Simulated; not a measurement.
# ZnS (F-43m): C_S, q = 0, part 2 of 2

Wanted: the geometry of C_S at charge 0 in ZnS (F-43m), and the states that it brings. We take a cell of 54 host atoms with 1 S taken out and 1 C put in.

Plane-wave PAW DFT, r2SCAN; relaxation and single points of a defect supercell.

So far: Set-up; Geometry, r2SCAN.

## Step 3: Single point

Level of this step: plane-wave PAW DFT, r2SCAN; single point of a neutral defect supercell on the structure relaxed with r2SCAN; PAW set soft_1.

Defect states can disperse in a cell of this size, so the energy is taken again at a 2×2×2 shifted mesh, on the relaxed structure. This run also reports how far each state near the gap is spread.

The sampling is now a 2×2×2 shifted mesh.

The input, q0.point/input.yaml:

```yaml
crystal:
  checkpoint: "../q0.relax_smeared.run"
  host: checkpoint
basis:
  ecutwfc: 500
  xc_grid: 2
hamiltonian:
  xc: r2scan
  pseudopotentials: { kind: paw, paw: { folder: soft_1 } }
kpoints:
  mp_grid: { grid: [2, 2, 2], shift: [0.5, 0.5, 0.5] }
scf:
  occupations: { method: fermi_dirac, width: 0.01 }
  max_iter: 60
output:
  forces: true
  eigenvalues: true
  charged_corrections:
    epsilon: 6.09
    static_epsilon: 9.21
    defect_position: [0.25, 0.583333, 0.583333]
  eigenstates: { localisation: true }
  populations: true
  band_densities: [{ bands: [v1, v1] }, { bands: [c1, c1] }]
  write_density: true
  write_potential: true
  volumetric_format: npy
checkpoint:
  read: "../q0.relax_smeared.run"
  write: "../q0.point.run"
  compress: false
  write_wavefunctions: false
  write_every: 100000
```

Command:

```
$ dft run input.yaml --threads 4 --pin off --max-ram 15073MiB --backend cpu --events-out ev --progress --plain --runs-dir out
```

Numbers of over 12 decimals in the logs are rounded to 6 here.

What it wrote:

```text
[...]
crystal.checkpoint: the structure is that of <dir>, a `relax` run, at its step 12: its result, under r2scan at a charge of 0 e; 54 atoms read, 0 with a starting moment; crystal.structure_sha256 for this input is
[...]
Crystal: 54 atoms, lattice volume = 1057.178 Å³
Basis set: ecut = 500 eV, 26813 PW (Γ), exchange–correlation on 180×180×180 points (8 copies of the dense FFT grid, shifted against one another)
Bands: 296, of which v1, the nominal top of the filled ones, is band 242 counted from 1 (241 counted from 0)
Symmetry: 1 space group operations
[...]
k-points: 4 of 8 (time reversal used)
[...]
Stability of the state it starts from, as read at its close in the unpolarized treatment: not read negative (Ritz values of 1 − χ₀K, real part plus size of imaginary part, from 1.0 to 1.2, by its mixing steps under no symmetry)
[...]
SCF iter  10: F=-113642.280204 eV  HF=-113642.280204 eV  |F-HF|=8.03e-9  |Δ(HF+E_count)|=   1.42e-8  Δρ=1.25e-6  dr2=1.87e-8  dr2_τ=4.85e-10  ethr=2.07e-11  ⟨swp⟩=20.5  Hψ=12067  notcnv=0
SCF 1 converged in 10 iterations: F = -113642.280204 eV  dr2 = 1.87e-8
[...]
SCF converged after 10 iterations
Free energy (F): -113642.280204 eV
[...]
Internal energy: -113642.278739 eV  (E = F + TS)
E sigma→0 (E₀):  -113642.279471 eV
Entropy (-TS):   -0.001466 eV (-0.027 meV/atom)
Fermi energy:    5.535177 eV
[...]
--- Forces (eV/Å), atoms counted from 1 ---
  atom   1  Zn     0.02276957     0.02535083     0.02457977
  atom   2  S      0.00359360     0.00762949    -0.03426302
  [... 1 atom left out ...]
  atom   4  S     -0.03096016    -0.03493707    -0.00242171
  [... 1 atom left out ...]
  atom   6  S     -0.08299368    -0.00446068     0.02289236
  [... 3 atoms left out ...]
  atom  10  C     -0.20928318    -0.21354191     0.31204394
  [... 3 atoms left out ...]
  atom  14  S     -0.04026318    -0.08968918     0.02218678
  [... 2 atoms left out ...]
  atom  17  Zn     0.03705921     0.08862367    -0.21863901
  [... 8 atoms left out ...]
  atom  26  S     -0.09015015    -0.04102441     0.02075631
  [... 2 atoms left out ...]
  atom  29  Zn     0.08506766     0.04020660    -0.22033748
  [... 3 atoms left out ...]
  atom  33  Zn     0.24020219     0.24108051    -0.00493614
  [... 1 atom left out ...]
  atom  35  Zn     0.00241801     0.00220079     0.04344072
  [... 12 atoms left out ...]
  atom  48  S     -0.00453886    -0.08183220     0.02405317
  [... 6 atoms left out ...]
  max |Σ_I F_I| component: 5.60e-4 eV/Å
--- Band table (eV) ---
[...]
[... further k-points left out ...]
--- Löwdin populations: 54 sites ---
  site symbol       q [e]
     0     Zn     10.6753
     1      S      7.1188
  [... 1 atom left out ...]
     3      S      7.1160
  [... 1 atom left out ...]
     5      S      7.0835
  [... 3 atoms left out ...]
     9      C      5.6116
  [... 3 atoms left out ...]
    13      S      7.0907
  [... 2 atoms left out ...]
    16     Zn     10.6734
  [... 8 atoms left out ...]
    25      S      7.0907
  [... 2 atoms left out ...]
    28     Zn     10.6734
  [... 3 atoms left out ...]
    32     Zn     10.6880
  [... 1 atom left out ...]
    34     Zn     10.6693
  [... 12 atoms left out ...]
    47      S      7.0835
  [... 6 atoms left out ...]
  spilling = 0.010486 (of n_electrons = 484.000000)
--- Band densities, each state counted as filled ---
  window                                       electrons  max residual (eV)  cut levels
  bands: [v1, v1]                               2.000000             7.7e-8           0
  bands: [c1, c1]                               2.000000             1.9e-4           0
```

The job ended after 3.8 min (4 threads of Arm Neoverse V1, shared host; peak memory 7.1 GiB; 14 min of CPU time).

Under r2SCAN at a 2×2×2 shifted mesh the largest force component on this structure is 0.31 eV/Å, so it isn't at rest in these settings.

From eigenstates.tsv, first k-point; energies on the run's zero. The participation number counts the atoms that a state is spread over, of 54; bands count from 0.

| spin | band | energy (eV) | occupation | participation | largest share on | share |
| --- | --- | --- | --- | --- | --- | --- |
| both | 235 | 4.836 | 2.00 | 35.6 | S36 | 0.05 |
| both | 236 | 4.919 | 2.00 | 35.1 | S32 | 0.05 |
| both | 237 | 4.929 | 2.00 | 34.3 | S16 | 0.05 |
| both | 238 | 5.171 | 2.00 | 27.5 | C10 | 0.11 |
| both | 239 | 5.219 | 2.00 | 27.7 | C10 | 0.11 |
| both | 240 | 5.311 | 2.00 | 11.8 | C10 | 0.24 |
| both | 241 | 5.569 | 0.07 | 17.3 | C10 | 0.18 |
| both | 242 | 5.851 | 0.00 | 6.7 | C10 | 0.35 |
| both | 243 | 8.622 | 0.00 | 53.2 | Zn19 | 0.02 |
| both | 244 | 9.370 | 0.00 | 52.1 | Zn19 | 0.03 |
| both | 245 | 9.517 | 0.00 | 51.4 | Zn9 | 0.03 |

Valence electrons by atom (Löwdin), nearest atoms first, with the excess over far atoms of the same element, which can also hold differences between inequivalent host sites (the log counts sites from 0):

| atom | distance from the centre (Å) | electrons | excess |
| --- | --- | --- | --- |
| C10 | 0.08 | 5.612 | - |
| Zn29 | 2.00 | 10.673 | -0.004 |
| Zn17 | 2.02 | 10.673 | -0.004 |
| Zn33 | 2.04 | 10.688 | 0.011 |
| Zn35 | 2.04 | 10.669 | -0.008 |
| S26 | 3.71 | 7.091 | -0.036 |
| S6 | 3.72 | 7.083 | -0.044 |
| S14 | 3.73 | 7.091 | -0.036 |

Smooth density of the highest filled band in the ac plane at fractional y = 0.583, through the centre, with atoms of S and C within 0.45 Å of it.

Ten steps, logarithmic in the rise over the least value, from '_' (0.00 Å⁻³) to '@' (0.19 Å⁻³), each cell a mean:
```
__________..::==++==--..______..::::::::....______..::--==--::..
..______..::--::--==--..______..::::....::..______..::----::::::
::..______::==++==--::..________..::::..::::..________..::::--==
--..________::--====--..____________..::::..____________..--====
::..__________....::::::..______________....______________..::::
______....::::::::::..__________________________________________
..::::::----======----::____....____________..__________....____
..----====++**####**====::__..::--::::::::..........::::::--::..
..::--==++**##%%@@%%**==--::..--++==--====::......::--==--==++==
--..::--++##%%@@@@@@##++==::..--++++::==++==::....::==++==::++++
==::__..--++##@@@@%%##++==::__..--++==--====--......::==++==--++
--::____..--++######++==--..____..::--::----::..____..::--------
....______..::==++++==--::..________..........__________........
______________..::::--::::______________________________________
__________..........--::..______..______________________________
__________::------....______..::--::::..____________........____
__________..--++++==::______..::====--::..________..::::::::::..
..______..::::::--==--..______::----..::--::________..::::..::::
::________::======::::..________::::::--==--..______..::::::::--
::..______..::==++==::..__________..::------::__________..::::::
..__________..::----::..______________..::::..______________....
______________..........________________________________________
__________..::::::......____________________________....________
__________::--====--....______..........________....::::::....__
```
Columns run along a (11.4 Å), rows up along c (11.4 Å). Atoms in or near the plane, at fractional coordinates: S at (0.25, 0.25), C at (0.25, 0.59), S at (0.25, 0.92), S at (0.57, 0.26), S at (0.58, 0.59), S at (0.58, 0.92), S at (0.91, 0.25), S at (0.92, 0.58), S at (0.92, 0.91).

Smooth density of the lowest empty band in the ac plane at fractional y = 0.583, through the centre, with atoms of S and C within 0.45 Å of it.

Ten steps, logarithmic in the rise over the least value, from '0' (0.00 Å⁻³) to '9' (0.34 Å⁻³), each cell a mean:
```
00000122210000001111000012345310
10000011010000000100000001234211
31000001222100000001100000001244
42000001222100000001110000001355
21000000011000000000000000000133
00112100100000000000000000000000
01234432122000000000000000000000
01246775323210122111100001101110
01246898654321124312211011221232
20135799987531024413432101233134
31012455898642102322332100123213
21000113578653100111122100012211
00000002355543100000000000000000
00000001233432100000000000000000
00000000123321001100000000000000
00000111000110123320000000111100
00000121100000135531000000122110
00000111010000124411210000011011
10000001111000001114432000011111
10000001121000000013442100000121
00000000011000000001222100000000
00000000000000000000111100000000
00000000000000000000000011211000
00001121100000000000000012333200
```
Columns run along a (11.4 Å), rows up along c (11.4 Å). Atoms in or near the plane, at fractional coordinates: S at (0.25, 0.25), C at (0.25, 0.59), S at (0.25, 0.92), S at (0.57, 0.26), S at (0.58, 0.59), S at (0.58, 0.92), S at (0.91, 0.25), S at (0.92, 0.58), S at (0.92, 0.91).

Valence density in the ac plane at fractional y = 0.583, through the centre, with atoms of S and C within 0.45 Å of it. It is the smooth field of the valence electrons, not physical close to the nuclei.

Ten even steps from '_' (0.0 e/Å³) to '@' (1.7 e/Å³), each cell a mean:
```
........::==**++++==::........::++**++++--::........--++++++==::
::..____..--**--::++==..______::==++::--**--..____..::++++--++++
--..______..==++==++++::________::==++==++==..______..--++==--++
--..________..--++++==::__________..--++++==..__________::==++++
::..____________..::::..____________..::::::..____________..::--
....____________..::::..________________......________________..
......________....--**==..______________..::--..________________
..::::::..::::--::--**%%==....::------::..::----....::----::....
....::::::--++####==----::....--++++++++--..........--++++++++--
::..__....::**%%@@%%--....__..::++++::==++--..____..::++++::==++
--..______..--**%%##==..________::++====**--..________::++====**
--..__________::--==::..__________..==++++--..__________::==++++
::..____________..::::..____________..::::::..____________..::::
....____________..==++--..____________....::..______________....
--::..________....==@@%%--..____....__....----..____________..::
----::....::----::::==++--....::------::..::--::....::----::....
........::++**++++==::........--**++++++--........::==**++++==::
::..____..==**----**==..______::++==::==++::..____..--**==::++++
--..______..==++==++++::________::++++++++--..______..--++====++
::..________..--++++==::__________..--++==--..________..::==++++
..______________..::::..____________....::....____________..::::
....______________......________________......______________....
--::..____________..::::::..____________..::--..____________..::
----::....::----::..::----::..::::--::::..::--::......::::::....
```
Columns run along a (11.4 Å), rows up along c (11.4 Å). Atoms in or near the plane, at fractional coordinates: S at (0.25, 0.25), C at (0.25, 0.59), S at (0.25, 0.92), S at (0.57, 0.26), S at (0.58, 0.59), S at (0.58, 0.92), S at (0.91, 0.25), S at (0.92, 0.58), S at (0.92, 0.91).

From the caveats of place-levels on the r2SCAN run of this state at a 2×2×2 shifted mesh, each cut to its opening words:

- charge 0: its alignment with the host at atomic sites is doubtful: the mean over the far sites moves by -0.0557 eV from their farther parts to their nearer, more than [...]

## Step 4: Results

```yaml
charge: 0
total_moment: none, the run has no spin polarisation
energy_over_the_lowest_state_of_this_charge_uncorrected: 0.24 eV
energy_gained_in_the_first_finished_relaxation_of_this_state_as_set_up: 1.86 eV, from the randomly displaced start
largest_displacement_from_the_ideal_sites: 0.37 Å
neighbours_of_c10: Zn 1.98, Zn 2.01, Zn 2.01, Zn 2.11, S 3.68, S 3.68, S 3.73, S 3.74 Å
move_of_c10_off_its_site: 0.08 Å
states_at_the_filling_edge: highest filled above lowest empty
```

In words: At charge 0 the cell relaxes by 1.86 eV from its start (a figure that depends in part on that start) in its first finished relaxation; after the last one (r2SCAN) atoms stand up to 0.37 Å from the ideal sites. place-levels (r2SCAN) holds charge 0 at 2 μB (lowest) and 0 μB (0.24 eV over the lowest), and puts (+1/0) at -0.08 eV and (0/−1) at 0.45 eV above the valence top, with a gap of 2.70 eV. Another run of this charge, with another spin or start, lies 0.24 eV lower under r2SCAN at a 2×2×2 shifted mesh, so this is not the ground state. The energy fell by 1.864 eV from the randomly displaced start; against the sites as typed, Zn29 ends farthest off, by 0.37 Å, once the mean shift is taken out. Under r2SCAN at a 2×2×2 shifted mesh, the highest filled level lies above the lowest empty one, over k-points or spin channels, under a smearing of 0.01 eV. Fixed occupations did not converge here, and a width of 0.01 eV did. What this leaves open: r2SCAN makes the gap too small and tends to spread out bound carriers; force components of up to 0.31 eV/Å remain in a run at the final settings.

[Logs are printed without paths, hosts, clocks, repeated set-up lines and the standing remarks that a program may print on its own settings, such as how far it seeks lower states.]

[Hosts, paths, dates, database ids (printed as entryN), source tags and the programs' standing remarks are cut or masked in the printed files.]

[A defect's name tells the site on which it was built; relaxed atoms can leave that site.]

[For some hosts the program warned that the k-mesh of the response run may be too coarse for force constants and the static dielectric constant; such warnings are not shown here.]
